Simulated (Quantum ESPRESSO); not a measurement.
**Ca2Pb: band edges, effective masses and transport**

How do electrons and holes move in Ca2Pb? Find the band edges, their curvature and the transport coefficients against doping.

Calculated with Quantum ESPRESSO 7.5; DFT PBEsol, scalar-relativistic, plane waves, PseudoDojo stringent norm-conserving pseudopotentials.

### 1. Starting point

Symmetry: Fm-3m, No. 225, cubic system. Conventional cell: a = 7.603 Å, b = 7.603 Å, c = 7.603 Å, α = 90.00°, β = 90.00°, γ = 90.00°. Nearest to Ca lie 4 Pb at 3.29 Å. Nearest to Pb lie 8 Ca at 3.29 Å. Farther neighbours are not listed.

### 2. A first look on a coarse mesh

A cheap first run: it tells metal from semiconductor and sets the mesh and the occupations of what follows.

probe.in

```
&CONTROL
  calculation = 'scf'
  prefix      = 'x'
  outdir      = './tmp'
  pseudo_dir  = './pseudo'
  tprnfor     = .true.
  tstress     = .true.
  verbosity   = 'high'
/
&SYSTEM
  ibrav       = 0
  nat         = 3
  ntyp        = 2
  ecutwfc     = 88.0
  occupations = 'smearing'
  smearing    = 'gaussian'
  degauss     = 0.01
/
&ELECTRONS
  conv_thr         = 1.0d-07
  mixing_beta      = 0.7
  electron_maxstep = 100
/
ATOMIC_SPECIES
 Ca     40.0780  Ca.upf
 Pb    207.2000  Pb.upf
CELL_PARAMETERS angstrom
     0.000000000    3.801573000    3.801573000
     3.801573000    0.000000000    3.801573000
     3.801573000    3.801573000    0.000000000
ATOMIC_POSITIONS crystal
 Ca     0.750000000   0.750000000   0.750000000
 Ca     0.250000000   0.250000000   0.250000000
 Pb     0.000000000   0.000000000   0.000000000
K_POINTS automatic
 4 4 4 0 0 0
```

Started as:

```
$ OMP_NUM_THREADS=1 mpirun -n 4 pw.x -nk 4 -in probe.in > probe.out
```

Output:

```text
Program PWSCF v.7.5

     This program is part of the open-source Quantum ESPRESSO suite
     for quantum simulation of materials; please cite
         "P. Giannozzi et al., J. Phys.:Condens. Matter 21 395502 (2009);
         "P. Giannozzi et al., J. Phys.:Condens. Matter 29 465901 (2017);
         "P. Giannozzi et al., J. Chem. Phys. 152 154105 (2020);
     in publications or presentations arising from this work. More details at

     Message from routine setup:
     using ibrav=0 with symmetry is DISCOURAGED, use correct ibrav instead

     G-vector sticks info
     --------------------
     sticks:   dense  smooth     PW     G-vecs:    dense   smooth      PW
     Sum        2515    2515    685                82723    82723   12039

     Using Slab Decomposition

     bravais-lattice index     =            0
     lattice parameter (alat)  =      10.1596  a.u.
     unit-cell volume          =     741.5093 (a.u.)^3
     number of atoms/cell      =            3
     number of atomic types    =            2
     number of electrons       =        42.00
     number of Kohn-Sham states=           25
     kinetic-energy cutoff     =      88.0000  Ry
     charge density cutoff     =     352.0000  Ry
     scf convergence threshold =      1.0E-07
     mixing beta               =       0.7000
     number of iterations used =            8  plain     mixing
     Exchange-correlation= PBESOL
                           (   1   4  10   8   0   0   0)

     celldm(1)=  10.159614  celldm(2)=   0.000000  celldm(3)=   0.000000
     celldm(4)=   0.000000  celldm(5)=   0.000000  celldm(6)=   0.000000

     crystal axes: (cart. coord. in units of alat)
               a(1) = (   0.000000   0.707107   0.707107 )
               a(2) = (   0.707107   0.000000   0.707107 )
               a(3) = (   0.707107   0.707107   0.000000 )

     reciprocal axes: (cart. coord. in units 2 pi/alat)
               b(1) = ( -0.707107  0.707107  0.707107 )
               b(2) = (  0.707107 -0.707107  0.707107 )
               b(3) = (  0.707107  0.707107 -0.707107 )

     PseudoPot. # 1 for Ca read from file:
     ./pseudo/Ca.upf
     Pseudo is Norm-conserving + core correction, Zval = 10.0
     Using radial grid of 1746 points,  6 beta functions with:
                l(1) =   0
                l(2) =   0
                l(3) =   1
                l(4) =   1
                l(5) =   2
                l(6) =   2

     PseudoPot. # 2 for Pb read from file:
     ./pseudo/Pb.upf
     Pseudo is Norm-conserving + core correction, Zval = 22.0
     Using radial grid of 1678 points,  6 beta functions with:
                l(1) =   0
                l(2) =   0
                l(3) =   1
                l(4) =   1
                l(5) =   2
                l(6) =   2

     atomic species   valence    mass     pseudopotential
     Ca               10.00    40.07800     Ca( 1.00)
     Pb               22.00   207.20000     Pb( 1.00)

     48 Sym. Ops., with inversion, found

                                    s                        frac. trans.

      isym =  1     identity

 cryst.   s( 1) = (     1          0          0      )
                  (     0          1          0      )
                  (     0          0          1      )

 cart.    s( 1) = (  1.0000000 -0.0000000  0.0000000 )
                  ( -0.0000000  1.0000000  0.0000000 )
                  ( -0.0000000  0.0000000  1.0000000 )

      isym =  2     180 deg rotation - cart. axis [0,0,1]

 cryst.   s( 2) = (     0          1         -1      )
                  (     1          0         -1      )
                  (     0          0         -1      )

 cart.    s( 2) = ( -1.0000000  0.0000000  0.0000000 )
                  (  0.0000000 -1.0000000  0.0000000 )
                  (  0.0000000 -0.0000000  1.0000000 )

      isym =  3     180 deg rotation - cart. axis [0,1,0]

 cryst.   s( 3) = (     0         -1          1      )
                  (     0         -1          0      )
                  (     1         -1          0      )

 cart.    s( 3) = ( -1.0000000 -0.0000000 -0.0000000 )
                  (  0.0000000  1.0000000 -0.0000000 )
                  (  0.0000000  0.0000000 -1.0000000 )

      isym =  4     180 deg rotation - cart. axis [1,0,0]

 cryst.   s( 4) = (    -1          0          0      )
                  (    -1          0          1      )
                  (    -1          1          0      )

 cart.    s( 4) = (  1.0000000  0.0000000 -0.0000000 )
                  ( -0.0000000 -1.0000000 -0.0000000 )
                  ( -0.0000000 -0.0000000 -1.0000000 )

      isym =  5     180 deg rotation - cart. axis [1,1,0]

 cryst.   s( 5) = (    -1          0          1      )
[...]
cart.    s( 5) = ( -0.0000000  1.0000000 -0.0000000 )
[...]
isym =  6     180 deg rotation - cart. axis [1,-1,0]

 cryst.   s( 6) = (     0         -1          0      )
[...]
cart.    s( 6) = (  0.0000000 -1.0000000 -0.0000000 )
[...]
isym =  7      90 deg rotation - cart. axis [0,0,-1]

 cryst.   s( 7) = (     0          1          0      )
[...]
cart.    s( 7) = (  0.0000000  1.0000000  0.0000000 )
[...]
isym =  8      90 deg rotation - cart. axis [0,0,1]

 cryst.   s( 8) = (     1          0         -1      )
[...]
cart.    s( 8) = ( -0.0000000 -1.0000000  0.0000000 )
[...]
isym =  9     180 deg rotation - cart. axis [1,0,1]

 cryst.   s( 9) = (    -1          1          0      )
[...]
cart.    s( 9) = (  0.0000000  0.0000000  1.0000000 )
[...]
isym = 10     180 deg rotation - cart. axis [-1,0,1]

 cryst.   s(10) = (     0          0         -1      )
[...]
cart.    s(10) = ( -0.0000000  0.0000000 -1.0000000 )
[...]
isym = 11      90 deg rotation - cart. axis [0,1,0]

 cryst.   s(11) = (     0          0          1      )
[...]
cart.    s(11) = ( -0.0000000 -0.0000000  1.0000000 )
[...]
isym = 12      90 deg rotation - cart. axis [0,-1,0]

 cryst.   s(12) = (     1         -1          0      )
[...]
cart.    s(12) = (  0.0000000 -0.0000000 -1.0000000 )
[...]
isym = 13     180 deg rotation - cart. axis [0,1,1]

 cryst.   s(13) = (     1          0          0      )
[...]
cart.    s(13) = ( -1.0000000  0.0000000 -0.0000000 )
[...]
-8.6740  -1.2150   6.3418   6.3418   6.3418   7.4418   8.4267   8.4267
    11.0700

     occupation numbers
     1.0000   1.0000   1.0000   1.0000   1.0000   1.0000   1.0000   1.0000
     1.0000   1.0000   1.0000   1.0000   1.0000   1.0000   1.0000   1.0000
     1.0000   1.0000   1.0000   1.0000   1.0000   0.0000   0.0000   0.0000
     0.0000

          k = 0.1768 0.1768-0.1768 ( 10339 PWs)   bands (ev):

  -131.6835 -73.2979 -73.2979 -73.2979 -34.3461 -34.3315 -15.4503 -15.4502
   -15.4502 -15.3945 -15.3912 -15.3912  -8.7116  -8.7071  -8.7071  -8.6732
    -8.6732  -1.0112   5.1523   6.4479   6.4479   8.5441   8.5442   8.9097
     9.9815

     occupation numbers
     1.0000   1.0000   1.0000   1.0000   1.0000   1.0000   1.0000   1.0000
     1.0000   1.0000   1.0000   1.0000   1.0000   1.0000   1.0000   1.0000
     1.0000   1.0000   1.0000   1.0000   1.0000   0.0000   0.0000   0.0000
     0.0000

          k =-0.3536-0.3536 0.3536 ( 10332 PWs)   bands (ev):

  -131.6835 -73.2979 -73.2979 -73.2979 -34.3388 -34.3387 -15.4271 -15.4219
   -15.4219 -15.4217 -15.4201 -15.4201  -8.7171  -8.7079  -8.7079  -8.6724
    -8.6724  -0.7842   4.5437   6.5479   6.5479   8.6674   8.8320   8.8321
     9.2917

     occupation numbers
     1.0000   1.0000   1.0000   1.0000   1.0000   1.0000   1.0000   1.0000
[...]
0.0000

          k = 0.3536 0.0000 0.0000 ( 10301 PWs)   bands (ev):

[...]
9.7587

     occupation numbers
[...]
0.0000

          k =-0.1768-0.5303 0.5303 ( 10337 PWs)   bands (ev):

[...]
9.7390

     occupation numbers
[...]
0.0000

          k = 0.0000-0.3536 0.3536 ( 10325 PWs)   bands (ev):

[...]
9.4970

     occupation numbers
[...]
0.0000

          k =-0.7071 0.0000 0.0000 ( 10326 PWs)   bands (ev):

[...]
9.9931

     occupation numbers
[...]
1.0000   1.0000   1.0000   1.0000   1.0000   1.0000   1.0000   1.0000
     1.0000   1.0000   1.0000   1.0000   1.0000   0.0016   0.0000   0.0000
     0.0000

          k =-0.7071 0.3536 0.0000 ( 10332 PWs)   bands (ev):

  -131.6835 -73.2979 -73.2979 -73.2979 -34.3387 -34.3387 -15.4822 -15.4772
   -15.4215 -15.4215 -15.3674 -15.3644  -8.7145  -8.7145  -8.7088  -8.6728
    -8.6710  -0.6468   5.2503   5.2503   6.1397   7.8172   8.9254   8.9254
     9.6232

     occupation numbers
     1.0000   1.0000   1.0000   1.0000   1.0000   1.0000   1.0000   1.0000
     1.0000   1.0000   1.0000   1.0000   1.0000   1.0000   1.0000   1.0000
     1.0000   1.0000   1.0000   1.0000   1.0000   0.0000   0.0000   0.0000
     0.0000

     the Fermi energy is     6.8853 ev

!    total energy              =    -573.85406791 Ry
     estimated scf accuracy    <       0.00000008 Ry
     smearing contrib. (-TS)   =      -0.00000746 Ry
     internal energy E=F+TS    =    -573.85406046 Ry

     The total energy is F=E-TS. E is the sum of the following terms:
     one-electron contribution =    -384.85346309 Ry
     hartree contribution      =     189.98566546 Ry
     xc contribution           =     -96.43236372 Ry
     ewald contribution        =    -282.55389911 Ry

     convergence has been achieved in   6 iterations

     Forces acting on atoms (cartesian axes, Ry/au):

     atom    1 type  1   force =    -0.00000000    0.00000000   -0.00000000
     atom    2 type  1   force =     0.00000000   -0.00000000    0.00000000
     atom    3 type  2   force =     0.00000000    0.00000000   -0.00000000
     The non-local contrib.  to forces
     atom    1 type  1   force =     0.00000000    0.00000000   -0.00000000
     atom    2 type  1   force =     0.00000000   -0.00000000    0.00000000
     atom    3 type  2   force =     0.00000000    0.00000000   -0.00000000
     The ionic contribution  to forces
     atom    1 type  1   force =     0.00000000    0.00000000    0.00000000
     atom    2 type  1   force =     0.00000000   -0.00000000    0.00000000
     atom    3 type  2   force =     0.00000000    0.00000000    0.00000000
     The local contribution  to forces
     atom    1 type  1   force =    -0.00000000   -0.00000000   -0.00000000
     atom    2 type  1   force =    -0.00000000   -0.00000000   -0.00000000
     atom    3 type  2   force =    -0.00000000    0.00000000    0.00000000
     The core correction contribution to forces
     atom    1 type  1   force =    -0.00000000   -0.00000000   -0.00000000
     atom    2 type  1   force =    -0.00000000    0.00000000   -0.00000000
     atom    3 type  2   force =    -0.00000000    0.00000000   -0.00000000
     The Hubbard contrib.    to forces
     atom    1 type  1   force =     0.00000000    0.00000000    0.00000000
     atom    2 type  1   force =     0.00000000    0.00000000    0.00000000
     atom    3 type  2   force =     0.00000000    0.00000000    0.00000000
     The SCF correction term to forces
     atom    1 type  1   force =    -0.00000000   -0.00000000   -0.00000000
     atom    2 type  1   force =     0.00000000    0.00000000    0.00000000
     atom    3 type  2   force =     0.00000000    0.00000000    0.00000000

     Total force =     0.000000     Total SCF correction =     0.000000

     Computing stress (Cartesian axis) and pressure

          total   stress  (Ry/bohr**3)                   (kbar)     P=       -9.21
  -0.00006260  -0.00000000  -0.00000000           -9.21       -0.00       -0.00
   0.00000000  -0.00006260  -0.00000000            0.00       -9.21       -0.00
  -0.00000000  -0.00000000  -0.00006260           -0.00       -0.00       -9.21

     kinetic stress (kbar)  22570.89     -0.00     -0.00
                               -0.00  22570.89     -0.00
                               -0.00     -0.00  22570.89

     local   stress (kbar) -22054.75     -0.00      0.00
                               -0.00 -22054.75     -0.00
                                0.00     -0.00 -22054.75

     nonloc. stress (kbar)  10243.53     -0.00     -0.00
                               -0.00  10243.53     -0.00
                               -0.00     -0.00  10243.53

     hartree stress (kbar)  12563.50      0.00     -0.00
                                0.00  12563.50      0.00
                               -0.00      0.00  12563.50

     exc-cor stress (kbar)   4285.09     -0.00      0.00
                               -0.00   4285.09      0.00
                                0.00      0.00   4285.09

     corecor stress (kbar)  -8932.55     -0.00      0.00
                               -0.00  -8932.55      0.00
                                0.00      0.00  -8932.55

     ewald   stress (kbar) -18684.91      0.00      0.00
                                0.00 -18684.91      0.00
                                0.00      0.00 -18684.91

     hubbard stress (kbar)      0.00      0.00      0.00
                                0.00      0.00      0.00
                                0.00      0.00      0.00

     DFT-D   stress (kbar)      0.00      0.00      0.00
[...]
XDM     stress (kbar)      0.00      0.00      0.00
[...]
dft-nl  stress (kbar)      0.00      0.00      0.00
                                0.00      0.00      0.00
                                0.00      0.00      0.00

     TS-vdW  stress (kbar)      0.00      0.00      0.00
                                0.00      0.00      0.00
                                0.00      0.00      0.00

     MDB     stress (kbar)      0.00      0.00      0.00
                                0.00      0.00      0.00
                                0.00      0.00      0.00

     3D-RISM stress (kbar)      0.00      0.00      0.00
                                0.00      0.00      0.00
                                0.00      0.00      0.00

     Writing all to output data dir ./tmp/x.save/ :
     XML data file, charge density, pseudopotentials, collected wavefunctions

   JOB DONE.
```

The job ended after 7.1 s (4 MPI ranks of Arm Neoverse V2, shared host; peak memory 0.14 GiB).

A gap read on the k-mesh alone can miss the band edges.

This step gave:

* free energy: -7807.6823 eV
* energy per atom: -2602.5608 eV
* volume per atom: 36.63 Å³
* pressure: -0.9210 GPa
* gap on the ground-state mesh: 0.6214 eV

The cell starts near rest (-0.9 GPa), and the mesh shows a gap of 0.62 eV.

(Continued in part 2 of 6.)

[Launcher and loader lines and one remark on files are left out of these logs.]

[Logs are printed without paths, hosts, clocks, repeated set-up lines and the standing remarks that a program may print on its own settings, such as how far it seeks lower states.]

[Hosts, paths, dates, database ids (printed as entryN), source tags and the programs' standing remarks are cut or masked in the printed files.]
